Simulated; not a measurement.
## Tc of MoP (P-6m2) from its phonons

What Tc do the phonons of MoP (P-6m2) give, and how does it depend on μ*? The cell shown first is a relaxed one, from steps not shown here.

Calculated with an electronic-structure code; DFT PBE, scalar-relativistic, plane waves, PAW.

### 1. The cell after earlier relaxation steps

Symmetry: P-6m2, No. 187, hexagonal system. Conventional cell: a = 3.241 Å, b = 3.241 Å, c = 3.194 Å, α = 90.00°, β = 90.00°, γ = 120.00°. Nearest to Mo lie 6 P at 2.46 Å. Nearest to P lie 6 Mo at 2.46 Å. Farther neighbours are not listed.

### 2. Electron–phonon run: q 3×3×2, k 9×9×8, scattering 12×12×12

The run that gives the couplings also evaluates McMillan's and Allen and Dynes's formulas and, where asked, the Eliashberg equations, over a range of μ*.

File input.yaml:

```yaml
crystal:
  lattice:
    - [3.2411872066, 0.0, 0.0]
    - [-1.6205936033, 2.8069504594, 0.0]
    - [0.0, 0.0, 3.1941829959]
  atoms:
    - { symbol: Mo, position: [0.0, 0.0, 0.0] }
    - { symbol: P, position: [0.3333333333, 0.6666666667, 0.5] }
kpoints:
  mp_grid: { grid: [9, 9, 8] }
hamiltonian:
  xc: pbe
scf:
  occupations: { method: methfessel_paxton, width: 0.2 }
output:
  eigenvalues: true
phonons:
  method: dfpt
  qmesh: [3, 3, 2]
  temperatures: { t_max: 1000, t_step: 50 }
  qpath:
    path:
      - [[0.0, 0.0, 0.0], [0.5, 0.0, 0.0], [0.33333333, 0.33333333, 0.0], [0.0, 0.0, 0.0], [0.0, 0.0, 0.5], [0.5, 0.0, 0.5], [0.33333333, 0.33333333, 0.5], [0.0, 0.0, 0.5]]
      - [[0.5, 0.0, 0.5], [0.5, 0.0, 0.0]]
      - [[0.33333333, 0.33333333, 0.5], [0.33333333, 0.33333333, 0.0]]
    npoints: 10
  electrical_resistivity:
    mesh: [12, 12, 12]
    temperatures: [20.0, 50.0, 80.0, 100.0, 150.0, 200.0, 273.0, 300.0, 400.0, 500.0, 600.0, 800.0]
  superconductivity: { mesh: [12, 12, 12] }
```

The run is started by

```bash
dft run input.yaml --threads 4 --pin off --max-ram 10240MiB --backend cpu --events-out ev --progress --plain --runs-dir out
```

Numbers of over 12 decimals in the logs are rounded to 6 here.

The program printed:

```text
Engine: dft, aarch64-unknown-linux-gnu
Pseudopotentials: kind: paw
Pseudopotential: Mo, paw, valence charge 14, recommended cutoff 420 eV (normal), Mo.paw
Pseudopotential: P, paw, valence charge 5, recommended cutoff 420 eV (normal), P.paw
Functional definition: PBE
  parameter kappa = 0.804
  parameter beta = 0.066725
  exchange = pbe_x(kappa = kappa, mu = beta*pi^2/3)
  correlation = pbe_c(beta = beta)
Crystal: 2 atoms, lattice volume = 29.060 Å³
Basis set: ecut = 420 eV, 575 PW (Γ), exchange–correlation on 48×48×48 points (8 copies of the dense FFT grid, shifted against one another)
Bands: 14, of which v1, the nominal top of the filled ones, is band 10 counted from 1 (9 counted from 0)
Symmetry: 12 space group operations
k-points: 60 of 648 (time reversal used)
Non-local potential: Mo, projectors of the file, l = 0: 3, l = 1: 2, l = 2: 2, l = 3: 1
Non-local potential: P, projectors of the file, l = 0: 2, l = 1: 2, l = 2: 2
PAW form: soft (Blöchl's): semilocal exchange-correlation on the pseudo side does not see the compensation charge
PAW one-centre angular grid: Mo, 590 points (default); XC on 64 Gauss nodes
PAW one-centre angular grid: P, 110 points (default); XC on 64 Gauss nodes
Initial density: superposition of atomic densities (neutral atoms: chi_scale 0, normalization atom), corrected by the library's trained network
Initial wavefunctions: pseudopotential atomic-orbital guess
Functional: x = pbe(κ = 0.804, μ = 0.219515), c = pbe(β = 0.066725)
SCF iter   1: F=—  HF=-5713.063499 eV  |F-HF|=—  |Δ(HF+E_count)|=         —  Δρ=6.61e-3  dr2=4.98e-3  ethr=1.77e-3  ⟨swp⟩=5.0  Hψ=4802  notcnv=0
preconditioner: auto → none  [metal: Δε(μ)=0.057 eV  Ē_g=8.738 eV  σ=0.200 eV  W_gap=0.24  n_scr=8 (ndim 8)  ℏωp=22.8 eV  f_vac=0.000  D(μ)=1.11/eV (n_scr^D=8)  sad-step TF]
SCF iter   2: F=—  HF=-5713.064664 eV  |F-HF|=—  |Δ(HF+E_count)|=   1.17e-3  S|Δr|=    0.00e0  Δρ=3.90e-3  dr2=2.04e-3  ethr=2.62e-5  ⟨swp⟩=1.1  Hψ=1324  notcnv=0
SCF iter   3: F=—  HF=-5713.065319 eV  |F-HF|=—  |Δ(HF+E_count)|=   6.55e-4  S|Δr|=    0.00e0  Δρ=2.67e-4  dr2=1.17e-5  ethr=1.08e-5  ⟨swp⟩=2.1  Hψ=1153  notcnv=0
SCF iter   4: F=—  HF=-5713.065321 eV  |F-HF|=—  |Δ(HF+E_count)|=   1.57e-6  S|Δr|=    0.00e0  Δρ=5.98e-5  dr2=6.18e-7  ethr=6.18e-8  ⟨swp⟩=2.0  Hψ=1350  notcnv=0
SCF iter   5: F=—  HF=-5713.065322 eV  |F-HF|=—  |Δ(HF+E_count)|=   7.90e-7  S|Δr|=    0.00e0  Δρ=1.23e-5  dr2=3.00e-8  ethr=3.25e-9  ⟨swp⟩=2.8  Hψ=1363  notcnv=0
SCF iter   6: F=—  HF=-5713.065322 eV  |F-HF|=—  |Δ(HF+E_count)|=   8.81e-9  S|Δr|=    0.00e0  Δρ=2.00e-6  dr2=7.52e-10  ethr=1.58e-10  ⟨swp⟩=2.3  Hψ=1228  notcnv=0
SCF iter   7: F=—  HF=-5713.065322 eV  |F-HF|=—  |Δ(HF+E_count)|=  2.48e-10  S|Δr|=    0.00e0  Δρ=3.56e-7  dr2=3.09e-11  ethr=3.96e-12  ⟨swp⟩=2.6  Hψ=1258  notcnv=0
SCF iter   8: F=-5713.065322 eV  HF=-5713.065322 eV  |F-HF|=9.09e-13  |Δ(HF+E_count)|=  1.82e-12  S|Δr|=    0.00e0  Δρ=3.10e-8  dr2=1.90e-13  ethr=1.00e-12  ⟨swp⟩=6.2  Hψ=3386  notcnv=0
SCF 1 converged in 8 iterations: F = -5713.065322 eV  dr2 = 1.90e-13
  greatest PAW one-centre occupation: 0.998 electrons in one spin orbital (limit 2), on the Mo atom at site 0 (counted from 0), in its partial waves of l = 0
phonons: the bands overlap, so this run is a metal and interpolates without the dipole-dipole term. If the crystal is really an insulator or semiconductor, its LO-TO splitting is missing
NSCF: frozen V_eff on 60 k-points
NSCF: frozen V_eff on 125 k-points
DFPT response loops at q = (0, 0, 0) (fractional): preconditioner auto → Kerker (q_TF=auto, 2.542 Å⁻¹) (partly filled bands, converged f_vac=0.000); β = 1.00, the filter's whole step (`scf.mixing.beta` (0.50) is not read by the response loops under this deck's `scf.mixing.preconditioner`; to damp them name `kerker` or `kerker_dos`, under which they read `scf.mixing.beta`, and type it under 1.00, their step now; both keys bind the ground state too); Broyden in place of MSR1
NSCF: frozen V_eff on 250 k-points
DFPT response loops at q = (0, 0, -0.5) (fractional): mixed as the last ones told, above
NSCF: frozen V_eff on 450 k-points
DFPT response loops at q = (0, 0.333333, 0) (fractional): mixed as the last ones told, above
NSCF: frozen V_eff on 450 k-points
DFPT response loops at q = (0, 0.333333, -0.5) (fractional): mixed as the last ones told, above
NSCF: frozen V_eff on 450 k-points
DFPT response loops at q = (0.333333, 0.333333, 0) (fractional): mixed as the last ones told, above
NSCF: frozen V_eff on 450 k-points
DFPT response loops at q = (0.333333, 0.333333, -0.5) (fractional): mixed as the last ones told, above
SCF iter   1: F=—  HF=-5713.063499 eV  |F-HF|=—  |Δ(HF+E_count)|=         —  Δρ=6.61e-3  dr2=4.98e-3  ethr=1.77e-3  ⟨swp⟩=5.0  Hψ=4802  notcnv=0
SCF iter   2: F=—  HF=-5713.064664 eV  |F-HF|=—  |Δ(HF+E_count)|=   1.17e-3  S|Δr|=    0.00e0  Δρ=3.90e-3  dr2=2.04e-3  ethr=2.62e-5  ⟨swp⟩=1.1  Hψ=1324  notcnv=0
SCF iter   3: F=—  HF=-5713.065319 eV  |F-HF|=—  |Δ(HF+E_count)|=   6.55e-4  S|Δr|=    0.00e0  Δρ=2.67e-4  dr2=1.17e-5  ethr=1.08e-5  ⟨swp⟩=2.1  Hψ=1153  notcnv=0
SCF iter   4: F=—  HF=-5713.065321 eV  |F-HF|=—  |Δ(HF+E_count)|=   1.57e-6  S|Δr|=    0.00e0  Δρ=5.98e-5  dr2=6.18e-7  ethr=6.18e-8  ⟨swp⟩=2.0  Hψ=1350  notcnv=0
SCF iter   5: F=—  HF=-5713.065322 eV  |F-HF|=—  |Δ(HF+E_count)|=   7.90e-7  S|Δr|=    0.00e0  Δρ=1.23e-5  dr2=3.00e-8  ethr=3.25e-9  ⟨swp⟩=2.8  Hψ=1363  notcnv=0
SCF iter   6: F=—  HF=-5713.065322 eV  |F-HF|=—  |Δ(HF+E_count)|=   8.81e-9  S|Δr|=    0.00e0  Δρ=2.00e-6  dr2=7.52e-10  ethr=1.58e-10  ⟨swp⟩=2.3  Hψ=1228  notcnv=0
SCF iter   7: F=—  HF=-5713.065322 eV  |F-HF|=—  |Δ(HF+E_count)|=  2.48e-10  S|Δr|=    0.00e0  Δρ=3.56e-7  dr2=3.09e-11  ethr=3.96e-12  ⟨swp⟩=2.6  Hψ=1258  notcnv=0
SCF iter   8: F=-5713.065322 eV  HF=-5713.065322 eV  |F-HF|=1.82e-12  |Δ(HF+E_count)|=  1.82e-12  S|Δr|=    0.00e0  Δρ=3.07e-8  dr2=1.88e-13  ethr=1.00e-12  ⟨swp⟩=2.5  Hψ=1698  notcnv=0
SCF 2 converged in 8 iterations: F = -5713.065322 eV  dr2 = 1.88e-13
NSCF: frozen V_eff on 133 k-points
SCF converged after 8 iterations
Stability not checked: this state was not tested for a lower state beside it, because cold or Methfessel-Paxton smearing, or corrected tetrahedra, fill the levels in a way that the test cannot read (fill_not_monotonic; see scf.lower_state_search)
Free energy (F): -5713.065322 eV
Harris-Foulkes:  -5713.065322 eV  (|F-HF|=9.09e-13)
Internal energy: -5713.062240 eV  (E = F + TS)
E sigma→0 (E₀):  -5713.064551 eV
Entropy (-TS):   -0.003082 eV (-1.541 meV/atom)
Fermi energy:    17.017796 eV
--- Per-component energies (eV) ---
  E_band       = -66.937825
[...]
mean free path at 50 K (of a tensor a third of its trace): 901 nm by what each carries, 721 by the Fermi surface alone
  Hall coefficient in a weak field at 50 K (a third of the trace): -1.597e-10 m³/C (how far it moves between the two finest meshes is not known); by each state's relaxation time: -1.873e-10 m³/C; by a constant relaxation time: -4.314e-11 m³/C
  mean free path at 80 K (of a tensor a third of its trace): 161 nm by what each carries, 129 by the Fermi surface alone
  Hall coefficient in a weak field at 80 K (a third of the trace): -1.981e-10 m³/C (how far it moves between the two finest meshes is not known); by each state's relaxation time: -1.952e-10 m³/C; by a constant relaxation time: -4.309e-11 m³/C
  mean free path at 100 K (of a tensor a third of its trace): 83.6 nm by what each carries, 69.5 by the Fermi surface alone
  Hall coefficient in a weak field at 100 K (a third of the trace): -1.672e-10 m³/C (how far it moves between the two finest meshes is not known); by each state's relaxation time: -1.556e-10 m³/C; by a constant relaxation time: -4.312e-11 m³/C
  mean free path at 150 K (of a tensor a third of its trace): 31.8 nm by what each carries, 28.5 by the Fermi surface alone
  Hall coefficient in a weak field at 150 K (a third of the trace): -1.021e-10 m³/C (how far it moves between the two finest meshes is not known); by each state's relaxation time: -8.894e-11 m³/C; by a constant relaxation time: -4.319e-11 m³/C
  mean free path at 200 K (of a tensor a third of its trace): 18.7 nm by what each carries, 17.4 by the Fermi surface alone
  Hall coefficient in a weak field at 200 K (a third of the trace): -7.511e-11 m³/C (how far it moves between the two finest meshes is not known); by each state's relaxation time: -6.337e-11 m³/C; by a constant relaxation time: -4.324e-11 m³/C
  mean free path at 273 K (of a tensor a third of its trace): 11.7 nm by what each carries, 11.2 by the Fermi surface alone
  Hall coefficient in a weak field at 273 K (a third of the trace): -6.104e-11 m³/C (how far it moves between the two finest meshes is not known); by each state's relaxation time: -5.039e-11 m³/C; by a constant relaxation time: -4.333e-11 m³/C
  mean free path at 300 K (of a tensor a third of its trace): 10.3 nm by what each carries, 9.88 by the Fermi surface alone
  Hall coefficient in a weak field at 300 K (a third of the trace): -5.871e-11 m³/C (how far it moves between the two finest meshes is not known); by each state's relaxation time: -4.828e-11 m³/C; by a constant relaxation time: -4.337e-11 m³/C
  mean free path at 400 K (of a tensor a third of its trace): 7.26 nm by what each carries, 6.97 by the Fermi surface alone
  Hall coefficient in a weak field at 400 K (a third of the trace): -5.499e-11 m³/C (how far it moves between the two finest meshes is not known); by each state's relaxation time: -4.495e-11 m³/C; by a constant relaxation time: -4.360e-11 m³/C
  mean free path at 500 K (of a tensor a third of its trace): 5.64 nm by what each carries, 5.42 by the Fermi surface alone
  Hall coefficient in a weak field at 500 K (a third of the trace): -5.460e-11 m³/C (how far it moves between the two finest meshes is not known); by each state's relaxation time: -4.464e-11 m³/C; by a constant relaxation time: -4.394e-11 m³/C
  mean free path at 600 K (of a tensor a third of its trace): 4.63 nm by what each carries, 4.45 by the Fermi surface alone
  Hall coefficient in a weak field at 600 K (a third of the trace): -5.557e-11 m³/C (how far it moves between the two finest meshes is not known); by each state's relaxation time: -4.558e-11 m³/C; by a constant relaxation time: -4.439e-11 m³/C
  mean free path at 800 K (of a tensor a third of its trace): 3.43 nm by what each carries, 3.28 by the Fermi surface alone
  Hall coefficient in a weak field at 800 K (a third of the trace): -5.932e-11 m³/C (how far it moves between the two finest meshes is not known); by each state's relaxation time: -4.911e-11 m³/C; by a constant relaxation time: -4.561e-11 m³/C
  the resistivity times a path that all electrons share, by the Fermi surface of the deck's mesh alone (a third of the trace): 1.170e-15 Ω·m²
  not converged in the mesh (λ; λ_tr; the resistivity at 20 K by 30.51 %; the resistivity at 50 K by 49.79 %; the resistivity at 80 K by 61.88 %; the resistivity at 100 K by 63.31 %; the resistivity at 150 K by 63.18 %; the resistivity at 200 K by 63.34 %; the resistivity at 273 K by 64.65 %; the resistivity at 300 K by 65.16 %; the resistivity at 400 K by 66.80 %; the resistivity at 500 K by 67.24 %; the resistivity [...]
  vibrations of 18 cells: unjudged by the run; compare a larger repeat
  the changes of the potential over all sites missed a rigid shift's by 0.00 % (the site terms' by 0.01 %)
  between the force constants' wavevectors the phonons are obtained by Fourier interpolation alone: along a vector of fewer than three repeats the shortest translation of the supercell is 6.388 Å, and under 7.500 Å the phonon self-energy is left out by default: enlarge phonons.supercell (under dfpt, phonons.qmesh)
--- Superconductivity: potentials and phonons of a 3×3×2 supercell ---
           mesh         λ    ħω_log (meV)  μ* declared at (meV)
       12×12×12    0.2714          27.430               32.288
          6×6×6    0.2387          27.235               31.886
          3×3×3    0.3362          28.401               32.858
  λ by the species' shares of the modes' patterns: Mo 0.1722, P 0.0992
  with the Fermi level up to 53.7 meV (the hardest mode) off, states and modes as they are: density of states 0.3785 to 0.4205 /eV of one spin and cell, λ 0.2666 to 0.2748
  transition temperature on the deck's mesh (K), isotropic and anisotropic, restricted to the Fermi surface (FSR) and over the full bandwidth (FBW), and the last with the density of states resolved in a narrower window:
        μ*   McMillan   Allen–Dynes      iso. FSR      iso. FBW    aniso. FSR    aniso. FBW  narrow window
      0.08      0.157         0.159         0.146         0.146         0.300         0.300          0.299
      0.10      0.051         0.052    none_found    none_found         0.142         0.142          0.142
      0.12      0.011         0.011    none_found    none_found    none_found    none_found     none_found
      0.13      0.004         0.004    none_found    none_found    none_found    none_found     none_found
      0.14      0.001         0.001    none_found    none_found    none_found    none_found     none_found
      0.16      0.000         0.000    none_found    none_found    none_found    none_found     none_found
      0.20      0.000         0.000    none_found    none_found    none_found    none_found     none_found
  none_found: no transition down to 0.1 K
  isotope coefficients −∂ln Tc/∂ln M under μ* = 0.13, the force constants as they are, of the isotropic transitions restricted to the Fermi surface and over the full bandwidth: Mo - and -, P - and -
  gaps at the Fermi level over the full bandwidth under μ* = 0.1, 0.036 K: 0.001 to 0.034 meV
  not converged in the mesh (λ): between neighbouring meshes, the two finest first, λ moves by 12.06 % and 40.84 % and the anisotropic transition temperature over the full bandwidth at μ* = 0.13 by nothing (neither mesh has one) and (not known); converged means that the two finest part by at most 2.00 % and 5.00 %
  vibrations of 18 cells: unjudged by the run; compare a larger repeat
  the changes of the potential over all sites missed a rigid shift's by 0.00 % (the site terms' by 0.01 %)
  between the force constants' wavevectors the phonons are obtained by Fourier interpolation alone: along a vector of fewer than three repeats the shortest translation of the supercell is 6.388 Å, and under 7.500 Å the phonon self-energy is left out by default: enlarge phonons.supercell (under dfpt, phonons.qmesh)
```

Run time: 60 s. Hardware: 4 threads of Arm Neoverse V2, shared host; peak memory 0.57 GiB; 3.8 min of CPU time.

Numbers from this step:

- volume per atom: 14.53 Å³
- metallic on mesh: yes
- gap on the k-mesh: 0 eV
- zero point energy: 0.1038 eV/cell
- share of imaginary modes in the plain interpolation between solved wavevectors: 0
- highest frequency, solved or plainly interpolated: 433.5 cm⁻¹
- Debye temperature (second moment): 552 K
- resistivity at 300 K: 11.87 μΩ cm, mean of the axes
- coupling constant λ: 0.2714
- density of states at the Fermi level: 0.3987 states/eV a spin and cell
- log mean phonon energy ħω_log: 27.43 meV
- transport coupling constant λ_tr: 0.3147, 0.3147, 0.3315 (xx, yy, zz)
- Drude plasma energy: 4.985, 4.985, 6.049 eV (xx, yy, zz)
- resistivity times mean free path: 13.05, 13.05, 8.986 × 10⁻¹⁶ Ω m² (xx, yy, zz)
- second-moment phonon energy ħω₂: 32.29 meV
- coupling λ by branch: 0.0924, 0.0542, 0.0396, 0.0281, 0.0233, 0.0339 (branches by rank of frequency)

An empty cell: under 1 mK by a formula, or no transition down to the floor of the Eliashberg search. Transition temperatures:

```
  μ*  McMillan Tc (K)  Allen–Dynes Tc (K)  isotropic Fermi-surface Tc (K)  isotropic full bandwidth Tc (K)  anisotropic Fermi-surface Tc (K)  anisotropic full bandwidth Tc (K)  anisotropic narrow window Tc (K)
0.08            0.157               0.159                           0.146                            0.146                               0.3                                0.3                             0.299
 0.1           0.0512              0.0516                               -                                -                             0.142                              0.142                             0.142
0.12           0.0112              0.0112                               -                                -                                 -                                  -                                 -
0.13          0.00417              0.0042                               -                                -                                 -                                  -                                 -
0.14          0.00126             0.00127                               -                                -                                 -                                  -                                 -
0.16                -                   -                               -                                -                                 -                                  -                                 -
 0.2                -                   -                               -                                -                                 -                                  -                                 -
```

[end of part 1 of 2]

[Logs are printed without paths, hosts, clocks, repeated set-up lines and the standing remarks that a program may print on its own settings, such as how far it seeks lower states.]

[Hosts, paths, dates, database ids (printed as entryN), source tags and the programs' standing remarks are cut or masked in the printed files.]
